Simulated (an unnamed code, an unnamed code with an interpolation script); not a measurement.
# From a coarse GW mesh to bands everywhere: P2Ru (Pnnm), part 2 of 2

G0W0 gives levels on a mesh alone; what do the bands of P2Ru (Pnnm) look like between the points?

unnamed code; LDA, Wannier functions and G0W0, plane waves, PAW. Known limits of the many-body steps: not at the basis limit; no spin polarisation; d states lean on the start; no spin-orbit coupling; coarse k mesh.

So far. Step 3 (Wannier functions (P:3p Ru:4d) on 8×8×12): Near the gap the model misses directly solved bands by 0.8 meV r.m.s. and by 6 meV at most in the window tested. This tests the starting bands, not the corrections carried with them. Step 4 (G0W0 at every point of the mesh: 4×4×6 mesh, 361 empty …): The gap on the mesh goes from 0.54 eV to 0.88 eV, a correction of +0.34 eV, though a band edge has moved to another state. The start differs from the 0.45 eV found before because this mesh misses an edge.

## 5. Interpolating the corrections (continued)

Second differences of levels solved directly at the displaced points, plus the interpolated correction, at the quasiparticle band edges; no spin-orbit coupling; left empty where the band is flat or the interpolated correction rules the curvature. Effective masses, by row:

| carrier | point | Cartesian direction | band | LDA mass (m_e) | G0W0 mass (m_e) |
| --- | --- | --- | --- | --- | --- |
| hole | Γ | 100 | 26 | 3.897 | 3.149 |
| hole | Γ | 010 | 26 | 1.091 | 0.85 |
| hole | Γ | 110 | 26 | 1.703 | 1.338 |
| hole | Γ | 111 | 26 | 1.365 | 0.994 |
| electron | 0.000 0.000 0.200 | 100 | 27 | 0.399 | 0.393 |
| electron | 0.000 0.000 0.200 | 010 | 27 | 1.32 | 1.425 |
| electron | 0.000 0.000 0.200 | 001 | 27 | 0.616 | 0.59 |
| electron | 0.000 0.000 0.200 | 110 | 27 | 0.615 | 0.617 |
| electron | 0.000 0.000 0.200 | 111 | 27 | 0.616 | 0.608 |

The density of states has structure finer than the step of the table below, so its rows give means over 0.5 eV, whole bins alone (the curve runs from -8 to 3.8 eV). Peaks (eV: height): G0W0 -3.20: 4.98, -1.50: 7.27, 1.80: 3.29, 3.60: 6.24; LDA -3.40: 5.51, -1.60: 7.37, -0.50: 6.22, 1.30: 3.09, 3.10: 6.47.

Wannier model on a dense mesh, Gaussian width 0.15 eV. Limits: finite bands, cutoff and mesh; no spin polarisation; d states lean on the start; no spin-orbit coupling. Table of density of states by energy, zero at the valence-band top of each set; means over each step; values in states/eV/cell:

| energy (eV) | G0W0 | LDA |
| --- | --- | --- |
| -7.5 | 2.3e-5 | 0 |
| -7.0 | 0.145 | 0.0560 |
| -6.5 | 1.75 | 1.12 |
| -6.0 | 2.87 | 2.90 |
| -5.5 | 3.32 | 3.48 |
| -5.0 | 3.62 | 3.87 |
| -4.5 | 3.39 | 3.60 |
| -4.0 | 3.95 | 3.96 |
| -3.5 | 4.57 | 4.90 |
| -3.0 | 4.21 | 4.23 |
| -2.5 | 4.04 | 4.44 |
| -2.0 | 5.63 | 6.19 |
| -1.5 | 6.77 | 6.33 |
| -1.0 | 5.67 | 5.38 |
| -0.5 | 4.92 | 5.04 |
| 0.0 | 1.15 | 0.513 |
| 0.5 | 0.00585 | 0.279 |
| 1.0 | 0.398 | 2.00 |
| 1.5 | 2.17 | 2.81 |
| 2.0 | 2.81 | 1.36 |
| 2.5 | 1.32 | 1.96 |
| 3.0 | 2.18 | 5.31 |
| 3.5 | 5.39 | 3.37 |

Corrections by starting level (eV, on the run's own energy scale, so only their differences matter):

| start | correction |
| --- | --- |
| -6.81 | −0.04 |
| -5.58 | −0.01 |
| -4.95 | +0.05 |
| -4.07 | −0.03 |
| -3.51 | −0.17 |
| -2.90 | −0.06 |
| -2.26 | +0.02 |
| -1.82 | +0.10 |
| -1.59 | +0.20 |
| -1.05 | −0.06 |
| -0.54 | +0.29 |
| -0.37 | −0.03 |
| 0.54 | +0.37 |
| 1.15 | +0.58 |
| 2.60 | +0.56 |
| 3.11 | +0.44 |
| 3.86 | +0.34 |
| 4.82 | +0.36 |

## 6. LDA+SOC bands, for comparison

The many-body steps leave out spin-orbit coupling, so its effect is taken from a two-component run, with twice the bands.

This step: DFT, LDA with spin-orbit coupling, plane waves, PAW; PAW set soft_1.

The input, input.yaml:

```yaml
crystal:
  lattice:
    - [5.1169, 0.0, 0.0]
    - [0.0, 5.8915, 0.0]
    - [0.0, 0.0, 2.8709]
  atoms:
    - { symbol: P, position: [0.1617, 0.3727, 0.0] }
    - { symbol: P, position: [0.8383, 0.6273, 0.0] }
    - { symbol: P, position: [0.6617, 0.1273, 0.5] }
    - { symbol: P, position: [0.3383, 0.8727, 0.5] }
    - { symbol: Ru, position: [0.0, 0.0, 0.0] }
    - { symbol: Ru, position: [0.5, 0.5, 0.5] }
kpoints:
  mp_grid: { grid: [4, 4, 6] }
  band_path:
    path:
      - [[0.0, 0.0, 0.0], [0.5, 0.0, 0.0], [0.5, 0.5, 0.0], [0.0, 0.5, 0.0], [0.0, 0.0, 0.0], [0.0, 0.0, 0.5], [0.5, 0.0, 0.5], [0.5, 0.5, 0.5], [0.0, 0.5, 0.5], [0.0, 0.0, 0.5]]
      - [[0.5, 0.0, 0.0], [0.5, 0.0, 0.5]]
      - [[0.0, 0.5, 0.0], [0.0, 0.5, 0.5]]
      - [[0.5, 0.5, 0.0], [0.5, 0.5, 0.5]]
    npoints: 10
hamiltonian:
  xc: lda
  pseudopotentials: { kind: paw_fr, paw: { folder: soft_1 }, xc_functional: pbe }
scf:
  occupations: { method: fermi_dirac, width: 0.02 }
  n_extra_bands: 12
magnetization:
  noncollinear: true
  spin_orbit: true
output:
  eigenvalues: true
```

Command:

```console
dft run input.yaml --threads 8 --pin off --max-ram 18432MiB --backend cpu --events-out ev --progress --plain --runs-dir out
```

Run time: 15 s. Hardware: 8 threads of AMD EPYC 7B13 (Zen 3), shared host; peak memory 1.2 GiB; 1.9 min of CPU time.

Numbers from this step:

* filled bands: 52
* gap: 0.4458 eV
* valence top at: T
* conduction bottom at: k = (0.000, 0.000, 0.250)
* least direct gap: 1.169 eV

The gap stands −0.01 eV against LDA.

## 7. HSE06 bands, for comparison

This step: DFT, HSE06, plane waves, PAW; PAW set soft_1.

input.yaml: that of step 6 with these lines changed.

```diff
@@ -22,10 +22,7 @@
 hamiltonian:
-  xc: lda
-  pseudopotentials: { kind: paw_fr, paw: { folder: soft_1 }, xc_functional: pbe }
+  xc: hse06
+  pseudopotentials: { kind: paw, paw: { folder: soft_1 } }
 scf:
-  occupations: { method: fermi_dirac, width: 0.02 }
-  n_extra_bands: 12
-magnetization:
-  noncollinear: true
-  spin_orbit: true
+  occupations: { method: fixed }
+  n_extra_bands: 6
 output:
```

Elapsed: 5.8 min, on 8 threads; peak memory 2.9 GiB.

Numbers from this step:

| Property | Result |
| --- | --- |
| filled bands | 26 |
| gap | 1.052 eV |
| valence top at | T |
| conduction bottom at | k = (0.000, 0.000, 0.200) |
| least direct gap | 2.031 eV |

The gap stands +0.60 eV against LDA.

## 8. Results

- LDA gap: 0.44 eV
- G0W0 gap over the zone: 0.84 eV, indirect
- least direct G0W0 gap, in the model: 1.23 eV
- with the spin-orbit change: 0.84 eV
- GW settings: 4×4×6 mesh, 361 empty bands, screening to 150 eV, PAW set soft_1 files
- known limits: not at the basis limit; no spin polarisation; d states lean on the start; no spin-orbit coupling; coarse k mesh

What this shows: The Wannier model follows the LDA bands to under 1 meV r.m.s. near the gap. The G0W0 gap over the zone is 0.84 eV, indirect, from Γ to k = (0.000, 0.000, 0.200); on the mesh alone it is 0.88 eV, and a rigid shift of the LDA bands would give 0.78 eV. The valence width in the model goes from 6.81 eV to 6.88 eV. At the band edge the lightest electron mass is 0.40 m_e at the start and 0.39 m_e in G0W0; the G0W0 masses rest on corrections from the 4×4×6 mesh alone and are rough. LDA+SOC gives a gap of 0.45 eV on the same path, a spin-orbit change of −0.01 eV that would bring the G0W0 gap to 0.84 eV. HSE06 gives a gap of 1.05 eV on the same path. Bands and cutoff are finite, so the gap is not at the basis limit. The miss can reach some tenths of an eV and take either sign; the mesh is an error of its own. Above the frozen window of the model the interpolated levels need not meet the computed ones, even at points of the mesh. The 4×4×6 mesh is coarse for this cell (its supercell is 17 Å along the shortest edge). The RPA ε∞ on it, from the LDA start, is 17.23, 21.32 and 22.18; such meshes misread the long-range screening, most where the gap is narrow. The runs have no spin polarisation. For a closed low-spin shell that is the natural state; where a d or f shell is open it is a constraint, and the gap is then not the crystal's own. With d states at the gap, one-shot GW leans hard on its start.

[Paths, hosts, dates, memory and timing lines, banners, echoed tables and standing remarks are left out of the program output.]

[Logs are printed without paths, hosts, clocks, repeated set-up lines and the standing remarks that a program may print on its own settings, such as how far it seeks lower states.]

[Runs of the session that timed out or met a known fault of the program may be left out.]

[Hosts, paths, dates, database ids (printed as entryN), source tags and the programs' standing remarks are cut or masked in the printed files.]
